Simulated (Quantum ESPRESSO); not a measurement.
# Bands by layer and vacuum level of the (100) face of bcc Ba (4-atom slab), part 4 of 9

Aim: the bands that angle-resolved photoemission would see on the (100) face of bcc Ba (4-atom slab), and the vacuum level.

Quantum ESPRESSO 7.5; DFT, PBE, plane waves, ultrasoft GBRV pseudopotentials, scalar-relativistic (the session's first sound run).

So far. Step 2 (The crystal that the slab is cut from: self-consistent …): The run ends at a pressure of 0.01 GPa. Step 4 (Projected DOS and spectra): At the Fermi level the DOS is 1.20 states/eV a cell, and on the broadened curves Ba 5d holds 77 % of the total there.

## Step 5: Relaxing the atoms

System of this step: Ba. The cell holds 4 atoms: 4 Ba. Cell: a = 5.013 Å, b = 5.013 Å, c = 20.520 Å, α = 90.0°, β = 90.0°, γ = 90.0°. It derives from Ba. How the cell was made: stoichiometric; both faces alike. Regions: L1, 1 atom (1 Ba); L2, 1 atom (1 Ba); L3, 1 atom (1 Ba); rest, 1 atom (1 Ba). Vacuum lies along c.

The cut or typed positions aren't at rest, and spectra shift with geometry, so the relaxation comes first. 2 atoms are held to stand for the bulk.

File relax.in:

```
&control
  calculation = 'relax'
  prefix = 'pes'
  outdir = './tmp'
  pseudo_dir = './pp'
  tprnfor = .true.
  nstep = 45
  forc_conv_thr = 0.00117
/
&system
  ibrav = 0
  nat = 4
  ntyp = 1
  ecutwfc = 40.0
  ecutrho = 200.0
  occupations = 'smearing'
  nbnd = 28
  smearing = 'fd'
  degauss = 0.00367
/
&electrons
  conv_thr = 2.4e-08
  mixing_beta = 0.3
  electron_maxstep = 120
  mixing_mode = 'local-TF'
/
&ions
/
ATOMIC_SPECIES
Ba 137.3270 ba_pbe_v1.uspp.F.UPF
CELL_PARAMETERS angstrom
 5.013000000 0.000000000 0.000000000
 0.000000000 5.013000000 0.000000000
 0.000000000 0.000000000 20.519500000
ATOMIC_POSITIONS crystal
Ba 1.000000000 1.000000000 0.683228149
Ba 0.500000000 0.500000000 0.561076050 0 0 0
Ba 1.000000000 1.000000000 0.438923950 0 0 0
Ba 0.500000000 0.500000000 0.316771851
K_POINTS automatic
6 6 1 0 0 0
```

Launch:

```bash
$ OMP_NUM_THREADS=1 mpirun -n 4 pw.x -nk 4 -in relax.in > relax.out
```

Log:

```text
[banner, memory and clock lines left out]
Program PWSCF v.7.5 starts

          URL

     Message from routine setup:
     using ibrav=0 with symmetry is DISCOURAGED, use correct ibrav instead

     G-vector sticks info

     bravais-lattice index     =            0
     lattice parameter (alat)  =       9.4732  a.u.
     unit-cell volume          =    3479.8361 (a.u.)^3
     number of atoms/cell      =            4
     number of atomic types    =            1
     number of electrons       =        40.00
     number of Kohn-Sham states=           28
     kinetic-energy cutoff     =      40.0000  Ry
     charge density cutoff     =     200.0000  Ry
     scf convergence threshold =      2.4E-08
     mixing beta               =       0.3000
     number of iterations used =            8  local-TF  mixing
     energy convergence thresh.=      1.0E-04
     force convergence thresh. =      1.2E-03
     Exchange-correlation= SLA  PW   PBE  PBE
                           (   1   4   3   4   0   0   0)
     nstep                     =           45

     celldm(1)=   9.473197  celldm(2)=   0.000000  celldm(3)=   0.000000
     celldm(4)=   0.000000  celldm(5)=   0.000000  celldm(6)=   0.000000

     crystal axes: (cart. coord. in units of alat)
               a(1) = (   1.000000   0.000000   0.000000 )
               a(2) = (   0.000000   1.000000   0.000000 )
               a(3) = (   0.000000   0.000000   4.093258 )

     reciprocal axes: (cart. coord. in units 2 pi/alat)
               b(1) = (  1.000000  0.000000  0.000000 )
               b(2) = (  0.000000  1.000000  0.000000 )
               b(3) = (  0.000000  0.000000  0.244304 )

     PseudoPot. # 1 for Ba read from file:
     ./pp/ba_pbe_v1.uspp.F.UPF
     Pseudo is Ultrasoft + core correction, Zval = 10.0
     Generated by new atomic code, or converted to UPF format
     Using radial grid of  907 points,  7 beta functions with:
                l(1) =   0
                l(2) =   0
                l(3) =   1
                l(4) =   1
                l(5) =   2
                l(6) =   2
                l(7) =   3
     Q(r) pseudized with  6 coefficients,  rinner =    1.700   1.700   1.700
                                                       1.700   1.700   1.700
                                                       1.700

     atomic species   valence    mass     pseudopotential
     Ba               10.00   137.32700     Ba( 1.00)

     16 Sym. Ops., with inversion, found ( 8 have fractional translation)

   Cartesian axes

     site n.     atom                  positions (alat units)
         1        Ba     tau(   1) = (   1.0000000   1.0000000   2.7966288  )
         2        Ba     tau(   2) = (   0.5000000   0.5000000   2.2966288  )
         3        Ba     tau(   3) = (   1.0000000   1.0000000   1.7966288  )
         4        Ba     tau(   4) = (   0.5000000   0.5000000   1.2966288  )

     number of k points=    10  Fermi-Dirac smearing, width (Ry)=  0.0037
                       cart. coord. in units 2pi/alat
        k(    1) = (   0.0000000   0.0000000   0.0000000), wk =   0.0555556
        k(    2) = (   0.0000000   0.1666667   0.0000000), wk =   0.2222222
        k(    3) = (   0.0000000   0.3333333   0.0000000), wk =   0.2222222
        k(    4) = (   0.0000000  -0.5000000   0.0000000), wk =   0.1111111
        k(    5) = (   0.1666667   0.1666667   0.0000000), wk =   0.2222222
        k(    6) = (   0.1666667   0.3333333   0.0000000), wk =   0.4444444
        k(    7) = (   0.1666667  -0.5000000   0.0000000), wk =   0.2222222
        k(    8) = (   0.3333333   0.3333333   0.0000000), wk =   0.2222222
        k(    9) = (   0.3333333  -0.5000000   0.0000000), wk =   0.2222222
        k(   10) = (  -0.5000000  -0.5000000   0.0000000), wk =   0.0555556

     Dense  grid:   166343 G-vectors     FFT dimensions: (  48,  48, 180)

     Smooth grid:   118733 G-vectors     FFT dimensions: (  40,  40, 160)

     Initial potential from superposition of free atoms

     starting charge      39.9400, renormalised to      40.0000

     negative rho (up, down):  3.761E-01 0.000E+00
     Starting wfcs are   52 randomized atomic wfcs

     per-process dynamical memory:   123.4 Mb

     Self-consistent Calculation

     iteration #  1     ecut=    40.00 Ry     beta= 0.30
     Davidson diagonalization with overlap
     ethr =  1.00E-02,  avg # of iterations =  2.0

     negative rho (up, down):  3.690E-01 0.000E+00

     total energy              =    -281.09511132 Ry
     estimated scf accuracy    <       0.66004354 Ry

     iteration #  2     ecut=    40.00 Ry     beta= 0.30
     Davidson diagonalization with overlap
     ethr =  1.65E-03,  avg # of iterations =  1.0

     negative rho (up, down):  3.366E-01 0.000E+00

     total energy              =    -280.98598407 Ry
     estimated scf accuracy    <       0.50687629 Ry

     iteration #  3     ecut=    40.00 Ry     beta= 0.30
     Davidson diagonalization with overlap
     ethr =  1.27E-03,  avg # of iterations =  2.3

     negative rho (up, down):  3.569E-01 0.000E+00

     total energy              =    -281.03705782 Ry
     estimated scf accuracy    <       0.08513961 Ry

     iteration #  4     ecut=    40.00 Ry     beta= 0.30
     Davidson diagonalization with overlap
     ethr =  2.13E-04,  avg # of iterations =  2.1

     negative rho (up, down):  3.572E-01 0.000E+00

     total energy              =    -281.04325865 Ry
     estimated scf accuracy    <       0.09182010 Ry

     iteration #  5     ecut=    40.00 Ry     beta= 0.30
     Davidson diagonalization with overlap
     ethr =  2.13E-04,  avg # of iterations =  2.0

     negative rho (up, down):  3.523E-01 0.000E+00

     total energy              =    -281.03676793 Ry
     estimated scf accuracy    <       0.04604388 Ry

     iteration #  6     ecut=    40.00 Ry     beta= 0.30
     Davidson diagonalization with overlap
     ethr =  1.15E-04,  avg # of iterations =  3.6

     negative rho (up, down):  3.523E-01 0.000E+00

     total energy              =    -281.04331118 Ry
     estimated scf accuracy    <       0.00790486 Ry

     iteration #  7     ecut=    40.00 Ry     beta= 0.30
     Davidson diagonalization with overlap
     ethr =  1.98E-05,  avg # of iterations =  5.7

     negative rho (up, down):  3.524E-01 0.000E+00

     total energy              =    -281.04389314 Ry
     estimated scf accuracy    <       0.04164801 Ry

     iteration #  8     ecut=    40.00 Ry     beta= 0.30
     Davidson diagonalization with overlap
     ethr =  1.98E-05,  avg # of iterations =  1.7

     negative rho (up, down):  3.520E-01 0.000E+00

[...]
The total energy is F=E-TS. E is the sum of the following terms:
     one-electron contribution =    -431.68650127 Ry
     hartree contribution      =     217.96931393 Ry
     xc contribution           =    -110.24712489 Ry
     ewald contribution        =      42.92672367 Ry

     convergence has been achieved in  11 iterations

[...]
Forces acting on atoms (cartesian axes, Ry/au):

     atom    1 type  1   force =     0.00000000    0.00000000    0.00055771
     atom    2 type  1   force =     0.00000000    0.00000000   -0.00514631
     atom    3 type  1   force =     0.00000000    0.00000000    0.00514631
     atom    4 type  1   force =     0.00000000    0.00000000   -0.00055771

     Total force =     0.000789     Total SCF correction =     0.000042
     Energy error            =      1.1E-04 Ry
     Gradient error          =      5.6E-04 Ry/Bohr

     number of scf cycles    =  10
     number of bfgs steps    =   9

     energy             old  =    -281.0418111395 Ry
     energy             new  =    -281.0419251504 Ry

     CASE: energy            _new < energy            _old

     new trust radius        =       0.0380932305 bohr
     new conv_thr            =       0.0000000002 Ry

ATOMIC_POSITIONS (crystal)
Ba               1.0000000000        1.0000000000        0.6885805543
Ba               0.5000000000        0.5000000000        0.5610760500    0   0   0
Ba               1.0000000000        1.0000000000        0.4389239500    0   0   0
Ba               0.5000000000        0.5000000000        0.3114194457

     XML data file
     NEW-OLD atomic charge density approx. for the potential

[...]
per-process dynamical memory:   145.8 Mb

     Self-consistent Calculation

[...]
total energy              =    -281.04193522 Ry
[...]
iteration #  3     ecut=    40.00 Ry     beta= 0.30
     Davidson diagonalization with overlap
     ethr =  2.44E-07,  avg # of iterations =  2.1

[...]
total energy              =    -281.04194623 Ry
     estimated scf accuracy    <       0.00000580 Ry

     iteration #  4     ecut=    40.00 Ry     beta= 0.30
     Davidson diagonalization with overlap
     ethr =  1.45E-08,  avg # of iterations =  2.2

     negative rho (up, down):  3.521E-01 0.000E+00

     total energy              =    -281.04194727 Ry
     estimated scf accuracy    <       0.00000150 Ry

     iteration #  5     ecut=    40.00 Ry     beta= 0.30
     Davidson diagonalization with overlap
     ethr =  3.76E-09,  avg # of iterations =  3.5

     negative rho (up, down):  3.521E-01 0.000E+00

     total energy              =    -281.04194739 Ry
     estimated scf accuracy    <       0.00000029 Ry

     iteration #  6     ecut=    40.00 Ry     beta= 0.30
     Davidson diagonalization with overlap
     ethr =  7.34E-10,  avg # of iterations =  4.1

     negative rho (up, down):  3.521E-01 0.000E+00

     total energy              =    -281.04194746 Ry
     estimated scf accuracy    <       0.00000007 Ry

     iteration #  7     ecut=    40.00 Ry     beta= 0.30
     Davidson diagonalization with overlap
     ethr =  1.72E-10,  avg # of iterations =  2.1

     negative rho (up, down):  3.521E-01 0.000E+00

     total energy              =    -281.04194749 Ry
     estimated scf accuracy    <          5.3E-09 Ry

     iteration #  8     ecut=    40.00 Ry     beta= 0.30
     Davidson diagonalization with overlap
     ethr =  1.31E-11,  avg # of iterations =  4.5

     negative rho (up, down):  3.521E-01 0.000E+00

     total energy              =    -281.04194749 Ry
     estimated scf accuracy    <          3.2E-09 Ry

     iteration #  9     ecut=    40.00 Ry     beta= 0.30
     Davidson diagonalization with overlap
     ethr =  7.91E-12,  avg # of iterations =  1.0

     negative rho (up, down):  3.521E-01 0.000E+00

     total energy              =    -281.04194749 Ry
     estimated scf accuracy    <          2.3E-09 Ry

     iteration # 10     ecut=    40.00 Ry     beta= 0.30
     Davidson diagonalization with overlap
     ethr =  5.69E-12,  avg # of iterations =  2.4

     negative rho (up, down):  3.521E-01 0.000E+00

     End of self-consistent calculation

          k = 0.0000 0.0000 0.0000 ( 14923 PWs)   bands (ev):

[...]
k = 0.0000 0.1667 0.0000 ( 14887 PWs)   bands (ev):

[...]
k = 0.0000 0.3333 0.0000 ( 14851 PWs)   bands (ev):

[...]
2.8890   2.9425   3.0341   3.2459

          k = 0.0000-0.5000 0.0000 ( 14800 PWs)   bands (ev):

[...]
2.7771   2.7771   3.3211   3.3211

          k = 0.1667 0.1667 0.0000 ( 14893 PWs)   bands (ev):

[...]
2.6953   3.0333   3.1716   3.2049

          k = 0.1667 0.3333 0.0000 ( 14862 PWs)   bands (ev):

[...]
2.6499   2.6969   3.0092   3.1307

          k = 0.1667-0.5000 0.0000 ( 14870 PWs)   bands (ev):

[...]
2.7536   2.7536   3.0987   3.0987

          k = 0.3333 0.3333 0.0000 ( 14866 PWs)   bands (ev):

[...]
-12.8860 -12.8857 -12.2937 -12.2662 -12.2028 -12.1434 -12.0617 -12.0592
     0.8666   1.4502   1.6555   2.0538   2.0931   2.1588   2.2134   2.3233
     2.4834   2.5149   2.8848   3.0507

          k = 0.3333-0.5000 0.0000 ( 14830 PWs)   bands (ev):

   -27.7418 -27.7418 -26.9862 -26.9862 -12.9233 -12.9233 -12.9076 -12.9076
   -12.8843 -12.8843 -12.2894 -12.2894 -12.1762 -12.1762 -12.0640 -12.0640
     1.2858   1.2858   1.8575   1.8575   2.0686   2.0686   2.3804   2.3804
     2.5577   2.5577   3.0150   3.0150

          k =-0.5000-0.5000 0.0000 ( 14812 PWs)   bands (ev):

   -27.7412 -27.7412 -26.9855 -26.9855 -12.9176 -12.9176 -12.9078 -12.9078
   -12.9040 -12.9040 -12.2903 -12.2903 -12.1886 -12.1886 -12.0673 -12.0673
     1.2572   1.2572   1.8939   1.8939   2.2143   2.2143   2.3035   2.3035
     2.6507   2.6507   3.3437   3.3437

     the Fermi energy is     1.8500 ev

!    total energy              =    -281.04194748 Ry
     estimated scf accuracy    <          4.6E-11 Ry
     smearing contrib. (-TS)   =      -0.00436314 Ry
     internal energy E=F+TS    =    -281.03758434 Ry

     The total energy is F=E-TS. E is the sum of the following terms:
     one-electron contribution =    -428.71382792 Ry
     hartree contribution      =     216.47366968 Ry
     xc contribution           =    -110.24147450 Ry
     ewald contribution        =      41.44404839 Ry

     convergence has been achieved in  10 iterations

     negative rho (up, down):  3.521E-01 0.000E+00

     Forces acting on atoms (cartesian axes, Ry/au):

     atom    1 type  1   force =     0.00000000    0.00000000    0.00001710
     atom    2 type  1   force =     0.00000000    0.00000000   -0.00454425
     atom    3 type  1   force =     0.00000000    0.00000000    0.00454425
     atom    4 type  1   force =     0.00000000    0.00000000   -0.00001710

     Total force =     0.000024     Total SCF correction =     0.000007
     SCF correction compared to forces is large: reduce conv_thr to get better values
     Energy error            =      2.2E-05 Ry
     Gradient error          =      1.7E-05 Ry/Bohr

     bfgs converged in  11 scf cycles and  10 bfgs steps
     (criteria: energy <  1.0E-04 Ry, force <  1.2E-03 Ry/Bohr)

     End of BFGS Geometry Optimization

     Final energy             =    -281.0419474804 Ry

     File ./tmp/pes.bfgs deleted, as requested
Begin final coordinates

ATOMIC_POSITIONS (crystal)
Ba               1.0000000000        1.0000000000        0.6885805543
Ba               0.5000000000        0.5000000000        0.5610760500    0   0   0
Ba               1.0000000000        1.0000000000        0.4389239500    0   0   0
Ba               0.5000000000        0.5000000000        0.3114194457
End final coordinates

     XML data file, charge density, pseudopotentials, collected wavefunctions

                                        0.00s GPU  (    1315 calls)
```

Elapsed: 4.5 min, on 4 MPI ranks of Intel Xeon 6975P-C (Granite Rapids), shared host.

The steps of the relaxation:

```
step  energy less that of the first step (eV)  largest force (eV/Å)
   1                                   0.0000                0.1987
   2                                  -0.0003                0.1973
   3                                  -0.0005                0.1961
   4                                  -0.0009                0.1942
   5                                  -0.0015                0.1913
   6                                  -0.0024                0.1868
   7                                  -0.0035                0.1803
   8                                  -0.0050                0.1703
   9                                  -0.0068                0.1552
  10                                  -0.0084                0.1323
  11                                  -0.0087                0.1168
```

The atoms that moved most (Å):

```
atom     dx     dy      dz  length
 Ba1  0.000  0.000   0.110   0.110
 Ba4  0.000  0.000  -0.110   0.110
```

The relaxed structure:

```cif
data_structure
_symmetry_space_group_name_H-M 'P 1'
_symmetry_Int_Tables_number 1
_cell_length_a 5.0130
_cell_length_b 5.0130
_cell_length_c 20.5195
_cell_angle_alpha 90.000
_cell_angle_beta 90.000
_cell_angle_gamma 90.000
_cell_volume 515.66
loop_
_atom_site_label
_atom_site_type_symbol
_atom_site_fract_x
_atom_site_fract_y
_atom_site_fract_z
_atom_site_occupancy
Ba1 Ba 0.00000 0.00000 0.68858 1
Ba2 Ba 0.50000 0.50000 0.56108 1
Ba3 Ba 0.00000 0.00000 0.43892 1
Ba4 Ba 0.50000 0.50000 0.31142 1
```

This step gave:

- free energy: -3823.7705 eV
- Fermi energy: 1.850 eV

The relaxation ends 2.2 meV an atom lower, with a reported largest force of 0.12 eV/Å.

(Continued in part 5 of 9.)

[Logs are printed without paths, hosts, clocks, repeated set-up lines and the standing remarks that a program may print on its own settings, such as how far it seeks lower states.]

[Hosts, paths, dates, database ids (printed as entryN), source tags and the programs' standing remarks are cut or masked in the printed files.]

[Maps of the electrostatic potential energy from the unnamed code leave out the sawtooth potential of an applied field or a dipole correction, so their vacuum need not be flat; work functions include it.]
